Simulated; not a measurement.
# Lattice dynamics of La2O3 (P-3m1), part 2 of 2

Aim: the vibrations of La2O3 (P-3m1), their spectra, and whether the structure is stable.

DFT PBE, scalar-relativistic, plane waves, PAW; PAW set soft_1.

So far: Set-up; Bringing the structure to rest.

### Step 2. Bringing the structure to rest (continued)

Valence density in the ac plane at fractional y = 0.333, with atoms of La and O within 0.2 Å of it. It is the smooth field of the valence electrons, not physical close to the nuclei.

Values in e/Å³, 21 rows by 14 columns, each cell a mean:
```
0.1 0.2 0.2 0.2 0.1 0.1 0.1 0.2 0.2 0.3 0.3 0.2 0.1 0.1
0.1 0.1 0.1 0.1 0.1 0.1 0.2 0.4 0.6 0.8 0.7 0.5 0.3 0.2
0.1 0.1 0.1 0.1 0.1 0.2 0.5 1.0 1.4 1.5 1.5 1.2 0.7 0.3
0.2 0.1 0.1 0.1 0.1 0.3 0.8 1.4 1.7 1.7 1.7 1.6 1.0 0.5
0.2 0.1 0.1 0.1 0.2 0.4 1.0 1.6 1.7 1.8 1.8 1.7 1.2 0.6
0.2 0.2 0.1 0.2 0.2 0.4 0.9 1.6 1.7 1.8 1.8 1.7 1.2 0.6
0.2 0.2 0.2 0.2 0.2 0.3 0.7 1.3 1.6 1.7 1.7 1.5 0.9 0.4
0.2 0.2 0.2 0.2 0.2 0.2 0.4 0.8 1.1 1.3 1.2 0.9 0.5 0.3
0.1 0.1 0.1 0.1 0.1 0.1 0.2 0.3 0.5 0.6 0.6 0.4 0.2 0.1
0.1 0.1 0.1 0.1 0.1 0.1 0.1 0.2 0.3 0.4 0.4 0.3 0.1 0.1
0.1 0.1 0.1 0.1 0.1 0.1 0.2 0.4 0.6 0.9 0.8 0.5 0.2 0.1
0.1 0.1 0.1 0.1 0.1 0.1 0.3 0.9 1.9 2.8 2.4 1.2 0.4 0.2
0.1 0.1 0.1 0.1 0.1 0.2 0.5 1.7 4.1 6.4 5.2 2.4 0.7 0.3
0.2 0.2 0.2 0.2 0.2 0.3 0.5 1.9 4.8 7.4 6.2 2.8 0.8 0.3
0.2 0.3 0.4 0.4 0.3 0.3 0.4 1.3 2.9 4.4 3.6 1.8 0.6 0.3
0.3 0.4 0.5 0.4 0.3 0.2 0.3 0.5 0.9 1.3 1.1 0.7 0.3 0.2
0.2 0.3 0.4 0.4 0.3 0.2 0.2 0.2 0.3 0.4 0.4 0.3 0.2 0.2
0.2 0.2 0.3 0.3 0.2 0.1 0.1 0.1 0.1 0.1 0.1 0.1 0.1 0.1
0.1 0.2 0.2 0.2 0.2 0.1 0.1 0.1 0.1 0.1 0.1 0.1 0.1 0.1
0.1 0.2 0.2 0.2 0.1 0.1 0.1 0.0 0.0 0.0 0.0 0.0 0.1 0.1
0.1 0.2 0.2 0.2 0.1 0.1 0.1 0.1 0.1 0.1 0.1 0.1 0.1 0.1
```
Columns run along a (3.9 Å), rows up along c (6.2 Å). Atoms in or near the plane, at fractional coordinates: La at (0.67, 0.75), O at (0.67, 0.35).

In this step the volume went from 16.36 to 16.64 Å³/atom.

### Step 3. Relaxing to small forces for the phonons

Phonons need a cell at rest on their own settings, so the relaxation is repeated with tight tolerances on forces and stress, using the mesh and the filling of the phonon run that follows.

input.yaml reads:

```yaml
crystal:
  lattice:
    - [3.9405868852, 0.0, 0.0]
    - [-1.9702934426, 3.4126483484, 0.0]
    - [0.0, 0.0, 6.1876321218]
  atoms:
    - { symbol: La, position: [0.6666666667, 0.3333333333, 0.7526355897] }
    - { symbol: La, position: [0.3333333333, 0.6666666667, 0.2473644103] }
    - { symbol: O, position: [0.6666666667, 0.3333333333, 0.3546622815] }
    - { symbol: O, position: [0.3333333333, 0.6666666667, 0.6453377185] }
    - { symbol: O, position: [0.0, 0.0, 0.0] }
kpoints:
  mp_grid: { grid: [6, 6, 4] }
hamiltonian:
  xc: pbe
  pseudopotentials: { kind: paw, paw: { folder: soft_1 } }
scf:
  occupations: { method: fixed }
output:
  forces: true
  stress: true
  eigenvalues: true
relax:
  adjacent_minimum: "off"
  f_tol: 0.001
  max_steps: 60
  cell: { stress_tol: 0.01 }
```

Command:

```bash
$ dft run input.yaml --threads 4 --pin off --max-ram 15360MiB --backend cpu --events-out ev --progress --plain --runs-dir out
```

Numbers of over 12 decimals in the logs are rounded to 6 here.

Log:

```text
[...]
Crystal: 5 atoms, lattice volume = 83.210 Å³
Basis set: ecut = 420 eV, 1665 PW (Γ), exchange–correlation on 54×54×90 points (8 copies of the dense FFT grid, shifted against one another)
Bands: 25, of which v1, the nominal top of the filled ones, is band 20 counted from 1 (19 counted from 0)
Symmetry: 12 space group operations
[...]
k-points: 24 of 144
[...]
cell:  # Å, volume = 83.2150 Å³
    - [3.940576, 0, 0]
    - [-1.970288, 3.412639, 0]
    - [0, 0, 6.188018]
  atoms:
    - { symbol: La, position: [0.666667, 0.333333, 0.752627] }
    - { symbol: La, position: [0.333333, 0.666667, 0.247373] }
    - { symbol: O, position: [0.666667, 0.333333, 0.354687] }
    - { symbol: O, position: [0.333333, 0.666667, 0.645313] }
    - { symbol: O, position: [0, 0, 0] }
[key lines of the parts left out:]
SCF converged after 6 iterations
Free energy (F): -14212.497257 eV
Fermi energy:    9.399622 eV
P = ⅓ Tr σ = -0.0001 GPa (-0.001 kbar)
```

It took 7.9 s on 4 threads of Arm Neoverse N1, shared host; peak memory 0.41 GiB; 29 s of CPU time.

Little changed from the start: no atom moved by 0.005 Å and no cell edge by 0.1 %.

Numbers from this step:

| Property | Result |
| --- | --- |
| pressure | -1.01e-4 GPa |

The largest force component left is 0.096 meV/Å and the pressure is 0.000 GPa, within the tolerances set. The cell now holds 16.64 Å³/atom.

### Step 4. Modes at Γ

The zone centre is the only wavevector solved here; it holds the modes that light can see, as far as symmetry allows. The response to a homogeneous field gives the Born charges and the dielectric tensor.

input.yaml, the sections that differ from step 3:

```yaml
crystal:
  lattice:
    - [3.9405764022, 0.0, 0.0]
    - [-1.9702882011, 3.4126392698, 0.0]
    - [0.0, 0.0, 6.1880180292]
  atoms:
    - { symbol: La, position: [0.6666666667, 0.3333333333, 0.7526269329] }
    - { symbol: La, position: [0.3333333333, 0.6666666667, 0.2473730671] }
    - { symbol: O, position: [0.6666666667, 0.3333333333, 0.3546873706] }
    - { symbol: O, position: [0.3333333333, 0.6666666667, 0.6453126294] }
    - { symbol: O, position: [0.0, 0.0, 0.0] }
output:
  eigenvalues: true
phonons:
  method: dfpt
  dielectric: true
  rigid_motions: translations
# kpoints, hamiltonian, scf: as in step 3
# relax: removed
```

Log:

```text
[...]
Crystal: 5 atoms, lattice volume = 83.215 Å³
Basis set: ecut = 420 eV, 1665 PW (Γ), exchange–correlation on 54×54×90 points (8 copies of the dense FFT grid, shifted against one another)
Bands: 25, of which v1, the nominal top of the filled ones, is band 20 counted from 1 (19 counted from 0)
Symmetry: 12 space group operations
k-points: 47 of 144 (irreducible under 2 space group operations, time reversal used)
[...]
SCF iter   1: F=—  HF=-14212.872472 eV  |F-HF|=—  |Δ(HF+E_count)|=         —  Δρ=6.19e-2  dr2=3.02e0  ethr=3.10e-3  ⟨swp⟩=4.0  Hψ=4767  notcnv=0  defer=65
[...]
SCF iter  12: F=-14212.497257 eV  HF=-14212.497257 eV  |F-HF|=7.28e-12  |Δ(HF+E_count)|=  5.13e-10  Δρ=1.83e-7  dr2=2.31e-11  ethr=1.00e-12  ⟨swp⟩=19.9  Hψ=9967  notcnv=0
SCF 1 converged in 12 iterations: F = -14212.497257 eV  dr2 = 2.31e-11
[...]
DFPT response loops at Γ: preconditioner auto → Resta (q_TF=auto, 2.415 Å⁻¹)  ε∞=4.0 (no band partly filled); β = 1.00, the filter's whole step (`scf.mixing.beta` (0.50) is not read by the response loops at its default; to damp them type it under 1.00, their step now; it binds the ground state too); Broyden in place of MSR1
── the response to a field inside a basis, on 6×6×4 k-points: an SCF that follows is theirs, and a resumed run solves both again ──
Bands: 21, of which v1, the nominal top of the filled ones, is band 20 counted from 1 (19 counted from 0)
k-points: 42 of 144 (irreducible under 4 space group operations)
[...]
Eigensolver: Dense (42 Hₖ)
SCF iter   1: F=—  HF=-14212.486385 eV  |F-HF|=—  |Δ(HF+E_count)|=         —  Δρ=2.34e-4  dr2=9.89e-6  ethr=1.00e-1
[...]
SCF iter   4: F=-14212.486390 eV  HF=-14212.486390 eV  |F-HF|=2.37e-8  |Δ(HF+E_count)|=   3.91e-7  Δρ=7.28e-6  dr2=4.07e-8  ethr=1.31e-9
SCF 1 converged in 4 iterations: F = -14212.486390 eV  dr2 = 4.07e-8
[...]
SCF converged after 12 iterations
Free energy (F): -14212.497257 eV
[...]
Internal energy: -14212.497257 eV  (E = F + TS)
E sigma→0 (E₀):  -14212.497257 eV
Fermi energy:    9.399619 eV
[...]
--- Band table (eV; the first three rows and the last of 47) ---
  k-point 0: bands = [... 16 lower, 7.7863, 9.0550, 9.0550, 9.3087, 13.6298, 13.9899, 13.9899, 14.4470, ... 1 higher]
  k-point 1: bands = [... 16 lower, 8.1297, 9.0205, 9.0950, 9.0950, 13.7699, 14.0398, 14.0398, 14.4466, ... 1 higher]
  k-point 2: bands = [... 16 lower, 8.4263, 8.6491, 9.1404, 9.1404, 13.9991, 14.0845, 14.0845, 14.2280, ... 1 higher]
  k-point 46: bands = [... 16 lower, 8.7540, 8.8807, 9.0635, 9.1684, 13.4744, 14.0417, 14.2846, 14.4042, ... 1 higher]
--- Phonons (Γ-DFPT): 6 representative perturbations + reference, on 47 of 144 k-points (Σ response iterations 23) ---
  k mesh reduced under 2 symmetry operations, with k and −k counted as one. Each operation leaves every solved perturbation unchanged. A smaller set is not considered because the run solves the response to a homogeneous field
  ASR residual: 1.913e-4 → 0.000e0 eV/Å²; symmetrization residual: 1.780e-6 eV/Å²
  ASR residual per site (eV/Å²): 3.40e-5 3.40e-5 9.82e-5 9.82e-5 1.91e-4
  Γ frequencies (cm⁻¹): 0.00 0.00 0.00 97.45 97.45 164.56 164.56 173.28 180.54 343.82 343.82 379.02 379.02 380.97 425.75
  ε∞ (high-frequency dielectric tensor):
        4.810500     0.000000     0.000000
        0.000000     4.810500    -0.000000
        0.000000    -0.000000     4.687071
  ε⁰ (static dielectric tensor: ions relaxed, cell fixed):
       30.553952     0.000000     0.000000
        0.000000    30.553952     0.000000
        0.000000     0.000000    31.042424
  ε⁰ − ε∞ (ionic part):
       25.743451     0.000000     0.000000
        0.000000    25.743451     0.000000
        0.000000     0.000000    26.355353
  softest optical mode at Γ: 97.45 cm⁻¹; the repairs (sum rule, projections) moved no ω² at Γ by more than (1.93 cm⁻¹)²
  Born effective charges Z* (e; rows j = field, columns β = displacement):
    site 0:
         4.21320   -0.00000    0.00000
        -0.00000    4.21320    0.00000
         0.00000    0.00000    3.81532
    site 1:
         4.21320   -0.00000   -0.00000
         0.00000    4.21320    0.00000
        -0.00000    0.00000    3.81532
    site 2:
        -2.86726   -0.00000    0.00000
        -0.00000   -2.86726   -0.00000
        -0.00000   -0.00000   -2.51768
    site 3:
        -2.86726   -0.00000    0.00000
        -0.00000   -2.86726   -0.00000
         0.00000   -0.00000   -2.51768
    site 4:
        -2.69187    0.00000   -0.00000
         0.00000   -2.69187    0.00000
        -0.00000   -0.00000   -2.59528
  Z* charge neutrality: 1.085e-3 e pre-enforcement
  solved inside a basis spanned on kpoints, on 6×6×4 k-points, its susceptibility summed on 10×10×6: ε∞ is read to err by 1.3e-2, Z* by 1.4e-2 e (field_mesh: kpoints solves on kpoints); Z* is corrected for what the basis lacks
  optical modes at Γ without the LO–TO term, one row a degenerate level:
      ω (cm⁻¹)  modes    IR ((D/Å)²/amu)
         97.45      2             0.0000
        164.56      2            46.7552
        173.28      1            30.4863
        180.54      1             0.0000
        343.82      2            33.3562
        379.02      2             0.0000
        380.97      1             0.0000
        425.75      1             2.3429
  optical modes at Γ + LO–TO along q̂ = [1.0000, 0.0000, 0.0000]:
      ω (cm⁻¹)  modes    IR ((D/Å)²/amu)
         97.45      2             0.0000
        164.56      1            23.3776
        173.28      1            30.4863
        180.54      1             0.0000
        265.63      1             1.7873
        343.82      1            16.6781
        379.02      2             0.0000
        380.97      1             0.0000
[...]
optical modes at Γ + LO–TO along q̂ = [0.0000, 1.0000, 0.0000]:
      ω (cm⁻¹)  modes    IR ((D/Å)²/amu)
[...]
379.02      2             0.0000
        380.97      1             0.0000
        425.75      1             2.3429
        536.80      1            38.2684
  optical modes at Γ + LO–TO along q̂ = [0.0000, 0.0000, 1.0000]:
      ω (cm⁻¹)  modes    IR ((D/Å)²/amu)
         97.45      2             0.0000
        164.56      2            46.7552
        180.54      1             0.0000
        343.82      2            33.3562
        379.02      2             0.0000
        380.97      1             0.0000
        386.23      1             7.5619
        491.57      1            25.2672
```

Elapsed: 1.9 min, on 4 threads; peak memory 0.81 GiB; 7.3 min of CPU time.

In the SCF lines HF is the Harris–Foulkes energy and dr2 the Hartree energy of the density residual, in eV; the loop may stop once dr2 is under the threshold and the program's other checks hold. Hψ counts applications of the Hamiltonian.

Numbers from this step:

```yaml
sum_rule_residual_before_enforcement: 1.91e-4 eV/Å²
miss_of_the_charge_sum_rule: 0.001085 e
estimated_error_of_the_dielectric_tensor: 0.01315
estimated_error_of_the_born_charges: 0.01394 e
point_group: -3m
highest_optical_mode_at_the_zone_centre_no_lo_to_term: 425.8 cm⁻¹
lowest_optical_zone_centre_mode: 97.45 cm⁻¹
mean_high_frequency_dielectric_constant: 4.769
largest_born_charge_third_of_the_trace: 4.081 e
mean_static_dielectric_constant: 30.72
top_of_the_zone_centre_spectrum_with_the_field: 536.8 cm⁻¹
```

Without the LO-TO term. Patterns of degenerate modes are one choice out of their space. The modes at Γ (shares of kinetic energy by element, %):

```
mode  frequency (cm⁻¹)  symmetry  La %  O %
   1               0.0  acoustic    85   15
   2               0.0  acoustic    85   15
   3               0.0  acoustic    85   15
   4              97.5        Eg    98    2
   5              97.5        Eg    98    2
   6             164.6        Eu     9   91
   7             164.6        Eu     9   91
   8             173.3       A2u    14   86
   9             180.5       A1g    94    6
  10             343.8        Eu     6   94
  11             343.8        Eu     6   94
  12             379.0        Eg     2   98
  13             379.0        Eg     2   98
  14             381.0       A1g     6   94
  15             425.8       A2u     1   99
```

Displacements in mode 5 (97.5 cm⁻¹), the largest set to 1:
```
La1  0.00  1.00  0.00
La2  0.00 -1.00  0.00
O3   0.00 -0.42  0.00
O4   0.00  0.42  0.00
O5   0.00  0.00  0.00
```

Displacements in mode 11 (343.8 cm⁻¹), the largest set to 1:
```
La1 -0.09 -0.01  0.00
La2 -0.09 -0.01  0.00
O3   1.00  0.12  0.00
O4   1.00  0.12  0.00
O5  -0.47 -0.06  0.00
```

Optical modes at the zone centre, without and with the macroscopic field of the longitudinal modes; each column is sorted by frequency, so a row need not hold one and the same mode. Modes with and without the field, by row:

```csv
rank among optical modes,no field (cm⁻¹),"q along (1, 0, 0) (cm⁻¹)","q along (0, 0, 1) (cm⁻¹)"
1,97.5,97.5,97.5
2,97.5,97.5,97.5
3,164.6,164.6,164.6
4,164.6,173.3,164.6
5,173.3,180.5,180.5
6,180.5,265.6,343.8
7,343.8,343.8,343.8
8,343.8,379,379
9,379,379,379
10,379,381,381
11,381,425.8,386.2
12,425.8,536.8,491.6
```

Born charge (rows field, columns displacement) (e), principal values of the symmetric part by kind of site:

```csv
atom,atoms with these values,low,middle,high,mean
La1,2,3.82,4.21,4.21,4.08
O3,2,-2.87,-2.87,-2.52,-2.75
O5,1,-2.69,-2.69,-2.60,-2.66
```

In full for O3:

```
-2.87  0.00  0.00
 0.00 -2.87  0.00
 0.00  0.00 -2.52
```

High-frequency dielectric tensor:

```
4.81 0.00 0.00
0.00 4.81 0.00
0.00 0.00 4.69
```

Static dielectric tensor (ions relaxed, fixed cell):

```
30.55  0.00  0.00
 0.00 30.55  0.00
 0.00  0.00 31.04
```

Transverse modes. Lines of the infrared spectrum (strongest = 100):

| position (cm⁻¹) | label | relative intensity |
| --- | --- | --- |
| 97 | Eg | 0.0 |
| 165 | Eu | 100 |
| 173 | A2u | 65 |
| 180 | A1g | 0.0 |
| 344 | Eu | 71 |
| 379 | Eg | 0.0 |
| 381 | A1g | 0.0 |
| 426 | A2u | 5.0 |

Before it was imposed, the acoustic sum rule was missed by 1.9e-4 eV/Å² and the charge sum rule by 0.0011 e. Small misses are needed for a sound result but don't prove that mesh and cutoff are converged. The lowest optical mode is real, 97.5 cm⁻¹.

### Step 5. Summary of results

```
space group after relaxation (within 0.01 Å)            : P-3m1
volume per atom                                         : 16.6 Å³
gap on the k-mesh                                       : 3.83 eV
highest optical mode at the zone centre (no LO-TO term) : 426 cm⁻¹
top of the zone-centre spectrum with the field          : 537 cm⁻¹
lowest optical zone-centre mode                         : 97.5 cm⁻¹
mean high-frequency dielectric constant                 : 4.77
mean static dielectric constant                         : 30.7
largest Born charge (third of the trace)                : 4.08 e
imaginary modes at Γ (the only wavevector solved)       : none
```

In words: The structure is stable against zone-centre distortions, since no mode there is imaginary; other wavevectors were not solved, so zone-boundary instabilities are untested. Without the field, the optical modes at Γ span 97 to 426 cm⁻¹. No dispersion was computed. The highest mode in this list at Γ, 425.8 cm⁻¹, is mostly motion of O (99 % of the kinetic energy). With the macroscopic field of the longitudinal modes the top of the zone-centre spectrum lies at 537 cm⁻¹, against 426 cm⁻¹ without it. Lattice motion raises the mean dielectric constant from 4.769 to 30.72. The strongest infrared line is at 165 cm⁻¹. Spin-orbit coupling is left out, which can matter for the heavy elements here. These are harmonic frequencies at zero temperature: anharmonic shifts, linewidths and thermal expansion are left out.

[Logs are printed without paths, hosts, clocks, repeated set-up lines and the standing remarks that a program may print on its own settings, such as how far it seeks lower states.]

[Hosts, paths, dates, database ids (printed as entryN), source tags and the programs' standing remarks are cut or masked in the printed files.]
